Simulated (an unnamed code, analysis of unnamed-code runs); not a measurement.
# Li2O (Fm-3m): the host for defect calculations, part 2 of 3

Aim: the runs on the perfect crystal Li2O (Fm-3m) that a defect calculation needs first.

unnamed code; plane-wave PAW DFT, PBE; relaxation of the host's cell and atoms (the session's first sound run).

So far. Step 3 (Dielectric tensors of the host): The electronic dielectric tensor is isotropic, 2.92. The static dielectric tensor is isotropic, 7.83.

## 4. Defect free supercell relaxed from its symmetric sites

This cell, the one that will hold the defects, is built from the relaxed host. Its coarser k-points can move the atoms a little, so it is relaxed from the symmetric sites, as the reference for the test of stability.

This step: plane-wave PAW DFT, PBE; relaxation of the defect-free supercell from its symmetric sites (unnamed code).

System of this step: Li2O (Fm-3m). The cell holds 72 atoms: 48 Li and 24 O. Cell: a = 10.343 Å, b = 6.542 Å, c = 9.251 Å, α = 90.0°, β = 90.0°, γ = 108.4°.

File pristine.symmetric/input.yaml:

```yaml
crystal:
  lattice:
    - [9.2514686808, 4.6257343404, 0.0]
    - [-4.6257343404, 4.6257343404, 0.0]
    - [0.0, 0.0, 9.2514686808]
  atoms:
    - { symbol: Li, position: [0.0, 0.25, 0.125] }
    - { symbol: Li, position: [0.0, 0.75, 0.125] }
    - { symbol: Li, position: [0.1666666667, 0.0833333333, 0.375] }
    - { symbol: Li, position: [0.1666666667, 0.5833333333, 0.375] }
    - { symbol: Li, position: [0.3333333333, 0.4166666667, 0.125] }
    - { symbol: Li, position: [0.3333333333, 0.9166666667, 0.125] }
    - { symbol: Li, position: [0.5, 0.25, 0.375] }
    - { symbol: Li, position: [0.5, 0.75, 0.375] }
    - { symbol: Li, position: [0.6666666667, 0.0833333333, 0.125] }
    - { symbol: Li, position: [0.6666666667, 0.5833333333, 0.125] }
    - { symbol: Li, position: [0.8333333333, 0.4166666667, 0.375] }
    - { symbol: Li, position: [0.8333333333, 0.9166666667, 0.375] }
    - { symbol: Li, position: [0.0, 0.25, 0.375] }
    - { symbol: Li, position: [0.0, 0.75, 0.375] }
    - { symbol: Li, position: [0.1666666667, 0.0833333333, 0.125] }
    - { symbol: Li, position: [0.1666666667, 0.5833333333, 0.125] }
    - { symbol: Li, position: [0.3333333333, 0.4166666667, 0.375] }
    - { symbol: Li, position: [0.3333333333, 0.9166666667, 0.375] }
    - { symbol: Li, position: [0.5, 0.25, 0.125] }
    - { symbol: Li, position: [0.5, 0.75, 0.125] }
    - { symbol: Li, position: [0.6666666667, 0.0833333333, 0.375] }
    - { symbol: Li, position: [0.6666666667, 0.5833333333, 0.375] }
    - { symbol: Li, position: [0.8333333333, 0.4166666667, 0.125] }
    - { symbol: Li, position: [0.8333333333, 0.9166666667, 0.125] }
    - { symbol: O, position: [0.0, 0.0, 0.0] }
    - { symbol: O, position: [0.0, 0.5, 0.0] }
    - { symbol: O, position: [0.1666666667, 0.3333333333, 0.25] }
    - { symbol: O, position: [0.1666666667, 0.8333333333, 0.25] }
    - { symbol: O, position: [0.3333333333, 0.1666666667, 0.0] }
    - { symbol: O, position: [0.3333333333, 0.6666666667, 0.0] }
    - { symbol: O, position: [0.5, 0.0, 0.25] }
    - { symbol: O, position: [0.5, 0.5, 0.25] }
    - { symbol: O, position: [0.6666666667, 0.3333333333, 0.0] }
    - { symbol: O, position: [0.6666666667, 0.8333333333, 0.0] }
    - { symbol: O, position: [0.8333333333, 0.1666666667, 0.25] }
    - { symbol: O, position: [0.8333333333, 0.6666666667, 0.25] }
    - { symbol: Li, position: [0.0, 0.25, 0.625] }
    - { symbol: Li, position: [0.0, 0.75, 0.625] }
    - { symbol: Li, position: [0.1666666667, 0.0833333333, 0.875] }
    - { symbol: Li, position: [0.1666666667, 0.5833333333, 0.875] }
    - { symbol: Li, position: [0.3333333333, 0.4166666667, 0.625] }
    - { symbol: Li, position: [0.3333333333, 0.9166666667, 0.625] }
    - { symbol: Li, position: [0.5, 0.25, 0.875] }
    - { symbol: Li, position: [0.5, 0.75, 0.875] }
    - { symbol: Li, position: [0.6666666667, 0.0833333333, 0.625] }
    - { symbol: Li, position: [0.6666666667, 0.5833333333, 0.625] }
    - { symbol: Li, position: [0.8333333333, 0.4166666667, 0.875] }
    - { symbol: Li, position: [0.8333333333, 0.9166666667, 0.875] }
    - { symbol: Li, position: [0.0, 0.25, 0.875] }
    - { symbol: Li, position: [0.0, 0.75, 0.875] }
    - { symbol: Li, position: [0.1666666667, 0.0833333333, 0.625] }
    - { symbol: Li, position: [0.1666666667, 0.5833333333, 0.625] }
    - { symbol: Li, position: [0.3333333333, 0.4166666667, 0.875] }
    - { symbol: Li, position: [0.3333333333, 0.9166666667, 0.875] }
    - { symbol: Li, position: [0.5, 0.25, 0.625] }
    - { symbol: Li, position: [0.5, 0.75, 0.625] }
    - { symbol: Li, position: [0.6666666667, 0.0833333333, 0.875] }
    - { symbol: Li, position: [0.6666666667, 0.5833333333, 0.875] }
    - { symbol: Li, position: [0.8333333333, 0.4166666667, 0.625] }
    - { symbol: Li, position: [0.8333333333, 0.9166666667, 0.625] }
    - { symbol: O, position: [0.0, 0.0, 0.5] }
    - { symbol: O, position: [0.0, 0.5, 0.5] }
    - { symbol: O, position: [0.1666666667, 0.3333333333, 0.75] }
    - { symbol: O, position: [0.1666666667, 0.8333333333, 0.75] }
    - { symbol: O, position: [0.3333333333, 0.1666666667, 0.5] }
    - { symbol: O, position: [0.3333333333, 0.6666666667, 0.5] }
    - { symbol: O, position: [0.5, 0.0, 0.75] }
    - { symbol: O, position: [0.5, 0.5, 0.75] }
    - { symbol: O, position: [0.6666666667, 0.3333333333, 0.5] }
    - { symbol: O, position: [0.6666666667, 0.8333333333, 0.5] }
    - { symbol: O, position: [0.8333333333, 0.1666666667, 0.75] }
    - { symbol: O, position: [0.8333333333, 0.6666666667, 0.75] }
basis:
  ecutwfc: 420
  xc_grid: 2
hamiltonian:
  xc: pbe
kpoints:
  mp_grid: { grid: [1, 1, 1] }
scf:
  occupations: { method: fermi_dirac, width: 0.01 }
  max_iter: 80
output:
  forces: true
relax:
  f_tol: 0.01
  max_steps: 60
  escape_saddle: false
checkpoint:
  write: "../pristine.symmetric.run"
  compress: false
  write_wavefunctions: false
  write_every: 100000
```

The run is started by

```
> dft run input.yaml --threads 4 --pin off --max-ram 7536MiB --backend cpu --events-out ev --progress --plain --runs-dir out
```

Numbers of over 12 decimals in the logs are rounded to 6 here.

What it wrote:

```text
[...]
Crystal: 72 atoms, lattice volume = 593.873 Å³
Basis set: ecut = 420 eV, 11589 PW (Γ), exchange–correlation on 144×90×128 points (8 copies of the dense FFT grid, shifted against one another)
Bands: 216, of which v1, the nominal top of the filled ones, is band 144 counted from 1 (143 counted from 0)
Symmetry: 192 space group operations
[...]
k-points: 1
[...]
SCF iter   1: F=—  HF=-23515.098194 eV  |F-HF|=—  |Δ(HF+E_count)|=         —  Δρ=2.98e-3  dr2=4.22e-2  ethr=1.77e-3  ⟨swp⟩=5.0  Hψ=842  notcnv=0  defer=29
[...]
SCF iter   6: F=-23515.086079 eV  HF=-23515.086079 eV  |F-HF|=2.78e-8  |Δ(HF+E_count)|=   2.82e-7  Δρ=1.61e-6  dr2=1.67e-8  ethr=8.44e-11  ⟨swp⟩=2.0  Hψ=503  notcnv=0
SCF 1 converged in 6 iterations: F = -23515.086079 eV  dr2 = 1.67e-8
[...]
relax step   1: F+E_penalty+E_count = -23515.08607865 eV  Δ(F+E_penalty+E_count) = +0.000e0 eV  max|allowed force component| = 5.187e-2 eV/Å  Δτ_max = 0.0000 Å  (6 SCF iters, dr2 threshold 2.50e-6 eV, accepted)
[...]
relax step   2: F+E_penalty+E_count = -23515.09082649 eV  Δ(F+E_penalty+E_count) = -4.748e-3 eV  max|allowed force component| = 3.662e-2 eV/Å  Δτ_max = 0.0022 Å  (6 SCF iters, dr2 threshold 1.68e-7 eV, accepted)
SCF iter   1: F=—  HF=-23515.096257 eV  |F-HF|=—  |Δ(HF+E_count)|=         —  Δρ=6.65e-4  dr2=1.58e-3  ethr=5.41e-6  ⟨swp⟩=5.0  Hψ=568  notcnv=0  defer=65
[...]
SCF iter   6: F=-23515.095542 eV  HF=-23515.095542 eV  |F-HF|=1.46e-10  |Δ(HF+E_count)|=   4.52e-9  Δρ=2.80e-7  dr2=3.08e-10  ethr=1.00e-12  ⟨swp⟩=1.0  Hψ=464  notcnv=0
SCF 3 converged in 6 iterations: F = -23515.095542 eV  dr2 = 3.08e-10
relax step   3: F+E_penalty+E_count = -23515.09554211 eV  Δ(F+E_penalty+E_count) = -4.716e-3 eV  max|allowed force component| = 4.628e-6 eV/Å  Δτ_max = 0.0054 Å  (6 SCF iters, accepted)
SCF converged after 6 iterations
Free energy (F): -23515.095542 eV
[...]
Internal energy: -23515.095542 eV  (E = F + TS)
E sigma→0 (E₀):  -23515.095542 eV
Fermi energy:    5.433892 eV
[...]
--- Relaxed structure (3 steps of the walk, 3 accepted, 0 SCFs on fresh bases) ---
  F+E_penalty+E_count = -23515.09554211 eV   max|allowed force component| = 4.628e-6 eV/Å
  atoms:
    - { symbol: Li, position: [0.0, 0.25, 0.124178] }
    - { symbol: Li, position: [0.0, 0.75, 0.124178] }
    - { symbol: Li, position: [0.166667, 0.083333, 0.374178] }
    - { symbol: Li, position: [0.166667, 0.583333, 0.374178] }
    - { symbol: Li, position: [0.333333, 0.416667, 0.124178] }
    - { symbol: Li, position: [0.333333, 0.916667, 0.124178] }
    - { symbol: Li, position: [0.5, 0.25, 0.374178] }
    - { symbol: Li, position: [0.5, 0.750000, 0.374178] }
    - { symbol: Li, position: [0.666667, 0.083333, 0.124178] }
    - { symbol: Li, position: [0.666667, 0.583333, 0.124178] }
    - { symbol: Li, position: [0.833333, 0.416667, 0.374178] }
    - { symbol: Li, position: [0.833333, 0.916667, 0.374178] }
    - { symbol: Li, position: [0.0, 0.25, 0.375822] }
    - { symbol: Li, position: [0.0, 0.75, 0.375822] }
    - { symbol: Li, position: [0.166667, 0.083333, 0.125822] }
    - { symbol: Li, position: [0.166667, 0.583333, 0.125822] }
    - { symbol: Li, position: [0.333333, 0.416667, 0.375822] }
    - { symbol: Li, position: [0.333333, 0.916667, 0.375822] }
    - { symbol: Li, position: [0.5, 0.25, 0.125822] }
    - { symbol: Li, position: [0.5, 0.750000, 0.125822] }
    - { symbol: Li, position: [0.666667, 0.083333, 0.375822] }
    - { symbol: Li, position: [0.666667, 0.583333, 0.375822] }
    - { symbol: Li, position: [0.833333, 0.416667, 0.125822] }
    - { symbol: Li, position: [0.833333, 0.916667, 0.125822] }
    - { symbol: O, position: [0, 0, 0] }
    - { symbol: O, position: [0.0, 0.5, 0] }
    - { symbol: O, position: [0.166667, 0.333333, 0.250000] }
    - { symbol: O, position: [0.166667, 0.833333, 0.250000] }
    - { symbol: O, position: [0.333333, 0.166667, 0] }
    - { symbol: O, position: [0.333333, 0.666667, 0] }
    - { symbol: O, position: [0.5, 0.0, 0.250000] }
    - { symbol: O, position: [0.5, 0.5, 0.250000] }
    - { symbol: O, position: [0.666667, 0.333333, 0] }
    - { symbol: O, position: [0.666667, 0.833333, 0] }
    - { symbol: O, position: [0.833333, 0.166667, 0.250000] }
    - { symbol: O, position: [0.833333, 0.666667, 0.250000] }
    - { symbol: Li, position: [0.0, 0.25, 0.624178] }
    - { symbol: Li, position: [0.0, 0.75, 0.624178] }
    - { symbol: Li, position: [0.166667, 0.083333, 0.874178] }
    - { symbol: Li, position: [0.166667, 0.583333, 0.874178] }
    - { symbol: Li, position: [0.333333, 0.416667, 0.624178] }
    - { symbol: Li, position: [0.333333, 0.916667, 0.624178] }
    - { symbol: Li, position: [0.5, 0.25, 0.874178] }
    - { symbol: Li, position: [0.5, 0.750000, 0.874178] }
    - { symbol: Li, position: [0.666667, 0.083333, 0.624178] }
    - { symbol: Li, position: [0.666667, 0.583333, 0.624178] }
    - { symbol: Li, position: [0.833333, 0.416667, 0.874178] }
    - { symbol: Li, position: [0.833333, 0.916667, 0.874178] }
    - { symbol: Li, position: [0.0, 0.25, 0.875822] }
    - { symbol: Li, position: [0.0, 0.75, 0.875822] }
    - { symbol: Li, position: [0.166667, 0.083333, 0.625822] }
    - { symbol: Li, position: [0.166667, 0.583333, 0.625822] }
    - { symbol: Li, position: [0.333333, 0.416667, 0.875822] }
    - { symbol: Li, position: [0.333333, 0.916667, 0.875822] }
    - { symbol: Li, position: [0.5, 0.25, 0.625822] }
    - { symbol: Li, position: [0.5, 0.750000, 0.625822] }
    - { symbol: Li, position: [0.666667, 0.083333, 0.875822] }
    - { symbol: Li, position: [0.666667, 0.583333, 0.875822] }
    - { symbol: Li, position: [0.833333, 0.416667, 0.625822] }
    - { symbol: Li, position: [0.833333, 0.916667, 0.625822] }
    - { symbol: O, position: [0, 0, 0.500000] }
    - { symbol: O, position: [0.0, 0.5, 0.500000] }
    - { symbol: O, position: [0.166667, 0.333333, 0.750000] }
    - { symbol: O, position: [0.166667, 0.833333, 0.750000] }
    - { symbol: O, position: [0.333333, 0.166667, 0.500000] }
    - { symbol: O, position: [0.333333, 0.666667, 0.500000] }
    - { symbol: O, position: [0.5, 0.0, 0.750000] }
    - { symbol: O, position: [0.5, 0.5, 0.750000] }
    - { symbol: O, position: [0.666667, 0.333333, 0.500000] }
    - { symbol: O, position: [0.666667, 0.833333, 0.500000] }
    - { symbol: O, position: [0.833333, 0.166667, 0.750000] }
    - { symbol: O, position: [0.833333, 0.666667, 0.750000] }
```

Run time: 7.1 s. Hardware: 4 threads of Intel Xeon Platinum 8488C (Sapphire Rapids), shared host; peak memory 0.76 GiB.

Relaxation path:

```
step  energy less that of the first step (eV)  largest force component (eV/Å)
   1                                   0.0000                          0.0519
   2                                  -0.0047                          0.0366
   3                                  -0.0095                          0.0000
```

The run keeps the 192 symmetry operations that it works with, so distortions that break them were not tested.

From the first step to the last the energy fell by 0.009 eV, and the largest move was 0.008 Å (Li51 and 47 other atoms alike).

(Continued in part 3 of 3.)

[Logs are printed without paths, hosts, clocks, repeated set-up lines and the standing remarks that a program may print on its own settings, such as how far it seeks lower states.]

[Hosts, paths, dates, database ids (printed as entryN), source tags and the programs' standing remarks are cut or masked in the printed files.]

[Runs of the host that timed out are not shown.]

[For some hosts the program warned that the k-mesh of the response run may be too coarse for force constants and the static dielectric constant; such warnings are not always shown.]
